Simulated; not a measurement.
# Gap against volume in P3_121 (COD entry) BeF2, displaced supercell (162 atoms)

The cell holds 162 atoms: 54 Be and 108 F. Its edges and angles: a = 14.514 Å, b = 14.514 Å, c = 10.591 Å, α = 90.0°, β = 90.0°, γ = 120.0°. It derives from BeF2 (P3_121, COD entry), repeated 3×3×2. The starting structure: P3_121 (COD entry) BeF2 (cell 4.688, 4.688, 5.185, 90, 90, 120), 3 x 3 x 2 conventional cells, isotropic strain +1 %; every coordinate displaced by a Gaussian of 0.07 Å.

Calculated with an electronic-structure code: Kohn-Sham DFT, PBE, PAW (set soft_2), plane waves; cutoff 420 eV, Γ point, fixed occupations. The relaxed cell was scaled evenly and the atoms were relaxed at each volume. The gap is that between the highest filled and the lowest empty Kohn-Sham level on the run's k-points.

```
volume (Å³/atom)  gap (eV)
          10.734               8.632
          11.211               8.483
          11.569               8.379
          11.927               8.281
          12.284                   ?
          12.642               8.102
```

**Question.** Fit a straight line in ln V to the rows given and interpolate to the withheld row.

**Working.**

A volume deformation potential makes the spacing linear in u = ln(V/V0), with V0 = 11.927 Å³ the relaxed volume; v is the spacing.

| u = ln(V/V0) | v (eV) |
| --- | --- |
| -0.105361 | 8.6315 |
| -0.0618757 | 8.4826 |
| -0.0304589 | 8.3792 |
| 0 | 8.2806 |
| 0.0582683 | 8.1018 |

With n = 5: mean u = -0.0278854, mean v = 8.37514, Σ(u − ū)² = 0.015364, Σ(u − ū)(v − v̄) = -0.049710. Slope b = -0.049710 / 0.015364 = -3.2354; intercept a = v̄ − b ū = 8.2849.

At the withheld volume u = 0.02956, and v = a + b u.

Prediction at 12.284: 8.189 eV. The run gave 8.189 eV, so the fit is high by 8.4e-5 eV (0.0010 % of the value).

The slope, -3.24 eV, says that the spacing narrows on expansion. Among the rows given, the largest miss of the fit is at 10.734, by 0.0057 eV (1.1 % of the range of the table).

Limits: The table spans 16 % in volume, wide for a linear law. Semilocal functionals tend to put gaps under measured ones. Only the Γ point is sampled. The mesh needn't hold the band edges.

Wall times in the study that this comes from, which may hold more runs than are used here (PBE, BeF2, 162 atoms, k-mesh 1×1×1, cutoff 420 eV), all on 4 threads of Intel Xeon Platinum 8488C (Sapphire Rapids), shared host:

| run | runs | wall time |
| --- | --- | --- |
| SCF and DOS | 1 | 28 s |
| relaxation of atoms | 5 | 61 to 75 s each |

[Logs are printed without paths, hosts, clocks, repeated set-up lines and the standing remarks that a program may print on its own settings, such as how far it seeks lower states.]

[Hosts, paths, dates, database ids (printed as entryN), source tags and the programs' standing remarks are cut or masked in the printed files.]
